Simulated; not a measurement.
# Zr_i (6-fold void) in ZrO2 (P2_1/c), charge +2, part 2 of 2

How does the lattice of ZrO2 (P2_1/c) respond to Zr_i (6-fold void) at charge +2, and which states lie at the filling edge? The model is a cell of 96 host atoms with 1 Zr put in.

Plane-wave PAW DFT, r2SCAN; relaxation and single points of a defect supercell at fixed charge in a uniform background.

So far: Set-up; Relaxing the atoms, r2SCAN.

**3. Levels and charges at this geometry**

Level of this step: plane-wave PAW DFT, r2SCAN; single point of a charged defect supercell on the structure relaxed with r2SCAN; PAW set soft_1.

Defect states can disperse in a cell of this size, so the energy is taken again at a 2×2×2 shifted mesh, on the relaxed structure. This run also reports how far each state near the gap is spread, and the spin density at the nuclei.

The sampling is now a 2×2×2 shifted mesh.

Contents of qp2_M2.point/input.yaml:

```yaml
crystal:
  checkpoint: "../qp2_M2.relax.run"
  host: checkpoint
total_charge: 2
basis:
  ecutwfc: 500
  xc_grid: 2
hamiltonian:
  xc: r2scan
  pseudopotentials: { kind: paw, paw: { folder: soft_1 } }
kpoints:
  mp_grid: { grid: [2, 2, 2], shift: [0.5, 0.5, 0.5] }
magnetization:
  spin_polarized: true
  initial_magnetization: 2
  spin_locking: { lock_magnetization: hard }
scf:
  occupations: { method: fermi_dirac, width: 0.01 }
  max_iter: 60
output:
  forces: true
  eigenvalues: true
  charged_corrections:
    epsilon: [[5.41, 0.0, 0.17], [0.0, 5.46, 0.0], [0.17, 0.0, 5.06]]
    static_epsilon: [[24.57, 0.0, 1.56], [0.0, 22.75, 0.0], [1.56, 0.0, 17.9]]
    defect_position: [0.435378, 0.017799, 0.233722]
  eigenstates: { localisation: true }
  populations: true
  efg: {}
  band_densities: [{ bands: [v1, v1] }, { bands: [c1, c1] }]
  write_density: true
  write_potential: true
  volumetric_format: npy
checkpoint:
  read: "../qp2_M2.relax.run"
  write: "../qp2_M2.point.run"
  compress: false
  write_wavefunctions: false
  write_every: 100000
```

Launch:

```console
dft run input.yaml --threads 6 --pin off --max-ram 37683MiB --backend cuda --events-out ev --progress --plain --runs-dir out
```

Numbers of over 12 decimals in the logs are rounded to 6 here.

The log of the run:

```text
[...]
crystal.checkpoint: the structure is that of <dir>, a `relax` run, at its step 9: its result, under r2scan at a charge of 2 e; 97 atoms read, 0 with a starting moment; crystal.structure_sha256 for this input is
Zr: output.efg is read without spin–orbit coupling, which moves field gradients at and beside such atoms by some per cent and up to a factor of two; PAW files take it under magnetization.noncollinear and magnetization.spin_orbit
[...]
concurrent solve slots: 4 of 6 are kept, ahead of what memory takes: no pass of the eigensolver takes more rounds on 4
[...]
GPU FFT provider: cuFFT
GPU libraries: cuBLAS 13.8.2, cuFFT 12.4.0, cuSOLVER 12.3.4
Crystal: 97 atoms, lattice volume = 1132.759 Å³
Basis set: ecut = 500 eV, 28759 PW (Γ), exchange–correlation on 160×160×160 points (8 copies of the dense FFT grid, shifted against one another)
Bands: 487, of which v1, the nominal top of the filled ones, is band 389 counted from 1 (388 counted from 0)
Symmetry: 1 space group operations
[...]
k-points: 4 of 8 (time reversal used)
[...]
Stability of the state it starts from, as read at its close in the collinear treatment: not read, because the mixer in use, unlike msr1, does not test its closes by its own steps (another_mixer); its run was given moments
Starting moments: Σ|m| = 2 μB on 97 of 97 sites; this step starts from the density that it was given
[...]
GPU buffer pool allocated for 512000 grid points (all kernels)
[...]
SCF iter   6: F=-175043.284153 eV  HF=-175043.284153 eV  |F-HF|=5.82e-10  |Δ(HF+E_count)|=   2.86e-8  Δρ=8.68e-7 (↑8.68e-7 ↓8.61e-7)  dr2=2.43e-8  dr2_τ=3.99e-10  dr2_m=2.63e-10  M=2.000 μB ∫|m|=2.113 μB  ethr=1.29e-11  ⟨swp⟩=11.0  Hψ=32366  notcnv=0
SCF 1 converged in 6 iterations: F = -175043.284153 eV  dr2 = 2.43e-8
[...]
this state was not tested for a lower state beside it, because the mixer in use, unlike msr1, does not test its closes by its own steps (another_mixer; see scf.mixing.algorithm and scf.lower_state_search)
SCF converged after 6 iterations
Magnetization: 2.0000 μB (390.0000 up, 388.0000 down)
Absolute magnetization: 2.1285 μB (∫|ρ↑−ρ↓|, with the PAW one-centre terms)
[...]
Per-site moments (μB) at R_I (Å): [(0.000508311, 0.850837), (0.016225, 0.824812), (0.0036168, 0.840911), [... 94 left out ...]
Free energy (F): -175043.284153 eV
[...]
Internal energy: -175043.284153 eV  (E = F + TS)
E sigma→0 (E₀):  -175043.284153 eV
Fermi energy:    13.686545 (↑ 14.019285, ↓ 12.098988) eV
[...]
--- Forces (eV/Å), atoms counted from 1 ---
  atom   1  Zr     0.00205706     0.00096999     0.00068941
  atom   2  Zr    -0.00342099    -0.00250148     0.00102758
  [... 4 atoms left out ...]
  atom   7  O     -0.00210363    -0.00098133     0.00123072
  [... 1 atom left out ...]
  atom   9  O     -0.00292420     0.00322297    -0.00618265
  [... 15 atoms left out ...]
  atom  25  Zr     0.00168392     0.00142851     0.00143778
  [... 6 atoms left out ...]
  atom  32  O      0.00093437     0.00145328    -0.00633261
  [... 2 atoms left out ...]
  atom  35  O     -0.00134451    -0.00836763    -0.00096883
  atom  36  O      0.00163286    -0.00519902    -0.00582661
  [... 15 atoms left out ...]
  atom  52  Zr     0.00266168     0.00858486    -0.00121540
  atom  53  O      0.00811578     0.01080731    -0.00207318
  atom  54  O      0.00080902     0.00851169     0.00285687
  [... 42 atoms left out ...]
  atom  97  Zr    -0.00023021    -0.00589213     0.00768300
  max |Σ_I F_I| component: 1.87e-3 eV/Å
--- PAW observables at the nuclei: V_zz in 10²¹ V/m², potentials from the cell's mean, atoms counted from 1 ---
  [... 12 lines on atoms farther from the defect left out ...]
  atom   7  O  V_zz =    -1.897765   η = 0.9449   by run symmetry: allowed
            electrostatic potential = -627.495041 V   contact ρ = 2155.263834 e/Å³   contact ρ_s (e/Å³): all electrons +0.004717, valence +0.003874
  [... 2 lines on atoms farther from the defect left out ...]
  atom   9  O  V_zz =    -2.403501   η = 0.6780   by run symmetry: allowed
[...]
atom  25  Zr V_zz =    -8.233432   η = 0.4318   by run symmetry: allowed
[...]
atom  32  O  V_zz =    +3.478710   η = 0.4716   by run symmetry: allowed
[...]
atom  35  O  V_zz =    -2.086465   η = 0.7366   by run symmetry: allowed
[...]
atom  36  O  V_zz =    +1.779884   η = 0.4754   by run symmetry: allowed
[...]
atom  52  Zr V_zz =    +7.269921   η = 0.8254   by run symmetry: allowed
[...]
atom  53  O  V_zz =    -3.278343   η = 0.7474   by run symmetry: allowed
[...]
atom  54  O  V_zz =    -1.852003   η = 0.7750   by run symmetry: allowed
[...]
atom  97  Zr V_zz =   +12.135989   η = 0.6411   by run symmetry: allowed
[...]
F Makov-Payne    = n/a  (the rows are of the electrons' constant alone; dft place-levels tells what screens the charge)
[...]
--- Band table (eV; the first three rows and the last of 8) ---
[...]
[... further k-points left out ...]
--- Löwdin populations: 97 sites ---
  site symbol       q [e]    m [muB]
     0     Zr     10.4291     0.0015
     1     Zr     10.5007     0.0467
  [... 4 atoms left out ...]
     6      O      6.7563     0.0003
  [... 1 atom left out ...]
     8      O      6.7274     0.0105
  [... 15 atoms left out ...]
    24     Zr     10.6444     0.3707
  [... 6 atoms left out ...]
    31      O      6.7485    -0.0067
  [... 2 atoms left out ...]
    34      O      6.7099     0.0079
    35      O      6.6710     0.0115
  [... 15 atoms left out ...]
    51     Zr     10.6155     0.3703
    52      O      6.7135    -0.0003
    53      O      6.6738     0.0271
  [... 42 atoms left out ...]
    96     Zr     10.9667     0.8215
  spilling = 0.004099 (of n_electrons = 778.000000)
--- Band densities, each state counted as filled ---
  window                                       electrons  max residual (eV)  cut levels
  bands: [v1, v1]                    1.000000 + 1.000000             9.4e-5           0
  bands: [c1, c1]                    1.000000 + 1.000000             1.3e-4           0
```

Elapsed: 33 s, on 1 × NVIDIA H100 80GB HBM3 with 6 threads of AMD EPYC 7R13 (Zen 3), shared host; peak memory 4 GiB.

Reading the cycles: dr2 is the Hartree energy of the density residual (eV), the measure of convergence; HF is the Harris–Foulkes estimate of the energy, which meets the free energy F at convergence.

Under r2SCAN at a 2×2×2 shifted mesh the largest force component on this structure is 0.01 eV/Å.

States next to the filling edge at the first k-point, on the run's own zero (eigenstates.tsv). The participation number counts the atoms that a state is spread over, of 97; bands count from 0.

```csv
spin,band,energy (eV),occupation,participation,largest share on,share
down,382,9.897,1.00,35.1,O77,0.09
down,383,9.939,1.00,40.6,O35,0.08
down,384,9.987,1.00,50.5,O35,0.06
down,385,10.018,1.00,37.7,O77,0.07
down,386,10.182,1.00,32.2,O42,0.06
down,387,10.210,1.00,31.7,O89,0.06
down,388,13.980,0.00,9.9,Zr97,0.24
down,389,14.456,0.00,18.6,Zr97,0.16
down,390,14.730,0.00,60.7,Zr38,0.03
down,391,14.845,0.00,54.2,Zr2,0.05
down,392,14.880,0.00,42.9,Zr50,0.06
up,384,9.982,1.00,51.2,O35,0.06
up,385,10.013,1.00,37.9,O77,0.07
up,386,10.177,1.00,32.5,O89,0.05
up,387,10.205,1.00,34.5,O89,0.05
up,388,12.830,1.00,6.1,Zr97,0.31
up,389,13.393,1.00,6.6,Zr97,0.29
up,390,14.679,0.00,55.2,Zr25,0.05
up,391,14.731,0.00,33.6,Zr2,0.11
up,392,14.800,0.00,53.2,Zr52,0.06
up,393,14.930,0.00,56.1,Zr4,0.05
up,394,14.986,0.00,50.3,Zr38,0.05
```

Under r2SCAN at the first k-point of a 2×2×2 shifted mesh, the highest filled state is spin up, spread over 7 of 97 atoms, and the lowest empty one, 0.59 eV above it, is spin down, spread over 10 of 97 atoms.

Löwdin populations of the atoms near the centre, and their excess over far atoms of the same element, which can also hold differences between inequivalent host sites (the log counts sites from 0):

```csv
atom,distance from the centre (Å),electrons,excess
Zr97,0.20,10.967,0.538
O53,2.06,6.714,0.003
O35,2.08,6.710,-0.001
O9,2.12,6.727,0.017
O54,2.17,6.674,-0.037
O36,2.21,6.671,-0.040
Zr25,2.44,10.644,0.216
O32,2.44,6.748,0.038
```

The largest moments in the atoms' spheres: Zr97 0.33, Zr25 0.16, Zr52 0.15, O54 0.03, Zr26 0.02, Zr2 0.02 μB.

Isotropic hyperfine couplings from the contact spin densities (Fermi contact term with core polarisation, no dipolar part), the largest:

```csv
atom,isotope,distance from the centre (Å),contact spin density (e/Å³),A (MHz)
Zr25,91Zr,2.44,-0.416,12.8
Zr97,91Zr,0.20,-0.279,8.6
Zr52,91Zr,2.93,-0.246,7.6
Zr26,91Zr,2.99,-0.178,5.5
O80,17O,3.39,0.106,-4.7
Zr2,91Zr,3.03,-0.151,4.7
O32,17O,2.44,0.0923,-4.1
Zr74,91Zr,5.35,0.103,-3.2
O55,17O,4.84,0.0649,-2.9
O9,17O,2.12,0.0564,-2.5
```

Spin density in the bc plane at fractional x = 0.435, through the centre, with atoms of O and Zr within 0.45 Å of it.

Ten even steps from '_' (-0.01 e/Å³) to '@' (0.18 e/Å³), each cell a mean:
```
__________________________________________________________
__________________________________________________________
__________________________________________________________
__________________________________________________________
__________________________________________________________
__________________________________________________________
__________________________________________________________
__________________________________________________________
__________________________________________________________
____________________________________________________..____
__________________________________________________________
__________________________________________________________
::....________________________________________________....
__________________________________________________________
..______________________________________________________..
++::__________________________________________________..==
%%--..__________________________________________..____::**
++--++--..____________________________________________::==
==++##++::..________________________________________::**##
%%@@++::..________________________________________..::++**
##@@==..________..____________________________________..::
..::..____________________________________________________
________________________________________________....______
__________________________________________________________
```
Columns run along b (10.5 Å), rows up along c (10.7 Å). Atoms in or near the plane, at fractional coordinates: O at (0.34, 0.33), O at (0.42, 0.08), O at (0.33, 0.83), O at (0.42, 0.58), O at (0.84, 0.32), O at (0.90, 0.07), O at (0.83, 0.83), O at (0.91, 0.58), Zr at (0.02, 0.21).

Valence density in the bc plane at fractional x = 0.435, through the centre, with atoms of O and Zr within 0.45 Å of it. It is the smooth field of the valence electrons, not physical close to the nuclei.

Ten even steps from '_' (0.0 e/Å³) to '@' (4.7 e/Å³), each cell a mean:
```
__________________________....________________________....
::..____________________..::--....____________________::--
::..____________..::::....::--::..____________..::....::--
________________--%%##::......______________..**@@++......
________________--%%##::____________________..**@@++..____
________________..::::..____________________..::::..______
______________......________________________....__________
____________..::--..____________________..::::..__________
____________..::::....::::..____________..::::......--::__
________________....::**%%==..__________________..==@@##::
____________________::**@@==..__________________..==##**::
______________________::::..______________________..::....
..________________________....________________________....
....____________________..::--::..______________________..
__....____________........::::::..______________....______
________________::**##--......________________--**==..____
::..____________::##%%--____________________..==%%**::__..
##**--__________..::::..______________________::--::....==
%%%%++..________....________________________..________::##
%%##==..____....::::____________________..::::..______..++
::::..______..::::::....::..____________..::::..__........
________________....::++@@++..____________....__..--++--..
____________________..**@@**..__________________..==##==..
______________________::--::______________________..::::__
```
Columns run along b (10.5 Å), rows up along c (10.7 Å). Atoms in or near the plane, at fractional coordinates: O at (0.34, 0.33), O at (0.42, 0.08), O at (0.33, 0.83), O at (0.42, 0.58), O at (0.84, 0.32), O at (0.90, 0.07), O at (0.83, 0.83), O at (0.91, 0.58), Zr at (0.02, 0.21).

Electrostatic potential energy in the bc plane at fractional x = 0.435, through the centre, with atoms of O and Zr within 0.45 Å of it. With pseudopotentials it is smooth inside the atoms' cores, unlike the true potential.

Ten even steps from '_' (-25 eV) to '@' (17 eV), each cell a mean:
```
++##%%@@@@@@@@@@@@@@@@%%##++++**%%@@@@@@@@@@@@@@@@%%##**++
::++%%@@@@@@@@@@@@@@@@##==..__--**%%@@@@@@@@@@@@@@%%**::__
..++%%@@@@@@@@@@@@######==____--**%%@@@@@@@@@@%%**##**::__
++##%%@@@@@@@@@@++....++**====**##@@@@@@@@@@%%::__--**++==
%%%%@@@@@@@@@@@@==__..**%%%%##%%@@@@@@@@@@@@##..__--%%%%%%
@@@@@@@@@@@@%%%%##****%%@@@@@@@@@@@@@@@@%%%%##****%%@@@@@@
@@@@@@@@@@%%**++==**%%@@@@@@@@@@@@@@@@%%##++==++##%%@@@@@@
@@@@@@@@@@##==..__--**%%@@@@@@@@@@@@@@%%++::__::**%%@@@@@@
@@@@@@@@@@##==..__--**####%%@@@@@@@@@@%%**--..--**##++##@@
@@@@@@@@@@%%##++++****..__==@@@@@@@@@@@@##**++**##--__..##
%%@@@@@@@@@@%%%%%%%%##..__--%%@@@@@@@@@@@@%%%%%%%%==..::##
##%%%%@@@@@@@@@@@@@@@@##**##%%%%@@@@@@@@@@@@@@@@@@%%##**##
==##%%@@@@@@@@@@@@@@@@%%##++==**##@@@@@@@@@@@@@@@@%%##++==
==**%%@@@@@@@@@@@@@@@@##==..__--**%%@@@@@@@@@@@@@@%%##++--
**##%%@@@@@@@@@@@@%%####==..__--**%%@@@@@@@@@@@@%%%%%%##**
####%%@@@@@@@@@@**::..==##++++**%%@@@@@@@@@@@@++::--##%%##
--==**%%@@@@@@@@**..__==%%%%%%%%@@@@@@@@@@@@%%--__..**##++
____..**%%%%%%%%##****%%@@@@@@@@@@@@@@@@%%%%%%##++**##==__
______==##%%##**++**##%%@@@@@@@@@@@@@@%%##++++##%%%%##::__
______++##%%**--..::++%%@@@@@@@@@@@@@@##++::..==##%%##--__
::::++##%%%%**--..::++####%%@@@@@@@@@@##==....==##%%##**==
##%%%%@@@@%%##**++****::__--%%@@@@@@@@%%##++++**##==::==##
%%@@@@@@@@@@@@%%%%%%##::__::##@@@@@@@@@@%%%%%%%%%%--..--%%
%%%%@@@@@@@@@@@@@@@@@@##++**%%%%@@@@@@@@@@@@@@@@@@##**##%%
```
Columns run along b (10.5 Å; values clipped at the 3rd and 97th percentile), rows up along c (10.7 Å). Atoms in or near the plane, at fractional coordinates: O at (0.34, 0.33), O at (0.42, 0.08), O at (0.33, 0.83), O at (0.42, 0.58), O at (0.84, 0.32), O at (0.90, 0.07), O at (0.83, 0.83), O at (0.91, 0.58), Zr at (0.02, 0.21).

From the caveats of place-levels on the r2SCAN run of this state at a 2×2×2 shifted mesh, each cut to its opening words:

- charge +2 (2 μB): it parts from the run that its charge is read beside by 2 carriers, of which the mean alone is read, by the spins about the atoms: that is narrow, but one of [...]
- charge +2 (2 μB): flagged: stability check not made

**4. Summary of results**

| Item | Value |
| --- | --- |
| charge | +2 |
| total moment | 2.00 μB, locked in the input |
| energy over the lowest state of this charge, uncorrected | 0.11 eV |
| energy gained in the first finished relaxation of this state as set up | 8.60 eV, from the start as set up |
| largest displacement from the places given at the start | 0.42 Å |
| neighbours of Zr97 | O 2.06, O 2.10, O 2.16, O 2.19, O 2.24, O 2.33 Å |
| correction by place-levels, image charge and alignment (r2SCAN) | 0.96 eV |
| highest filled state at the first k-point | spin up, spread over 7 of 97 atoms |
| lowest empty state at the first k-point | 0.59 eV above it, spin down, spread over 10 of 97 atoms |
| largest contact hyperfine coupling | 12.8 MHz (91Zr, Zr25) |

**Reading.** At charge +2 the cell relaxes by 8.60 eV from its start (a figure that depends in part on that start) in its first finished relaxation; after the last one (r2SCAN) atoms stand up to 0.42 Å from the places given at the start; at the first k-point the highest filled state is spread over 7 of 97 atoms and the lowest empty one lies 0.59 eV above it. place-levels (r2SCAN) holds charge +2 at 0 μB (lowest) and 2 μB (0.12 eV over the lowest), and puts (+3/+2) at 2.95 eV and (+2/+1) at 3.28 eV above the valence top, with a gap of 4.16 eV. Another run of this charge, with another spin or start, lies 0.11 eV lower under r2SCAN at a 2×2×2 shifted mesh, a margin that sampling or further relaxation can turn. The energy fell by 8.595 eV from the randomly displaced start; against the sites as typed, Zr25 ends farthest off, by 0.42 Å, once the mean shift is taken out. What this leaves open: r2SCAN makes the gap too small and tends to spread out bound carriers.

[Logs are printed without paths, hosts, clocks, repeated set-up lines and the standing remarks that a program may print on its own settings, such as how far it seeks lower states.]

[Hosts, paths, dates, database ids (printed as entryN), source tags and the programs' standing remarks are cut or masked in the printed files.]

[A defect's name tells the site on which it was built; relaxed atoms can leave that site.]

[For some hosts the program warned that the k-mesh of the response run may be too coarse for force constants and the static dielectric constant; such warnings are not shown here.]
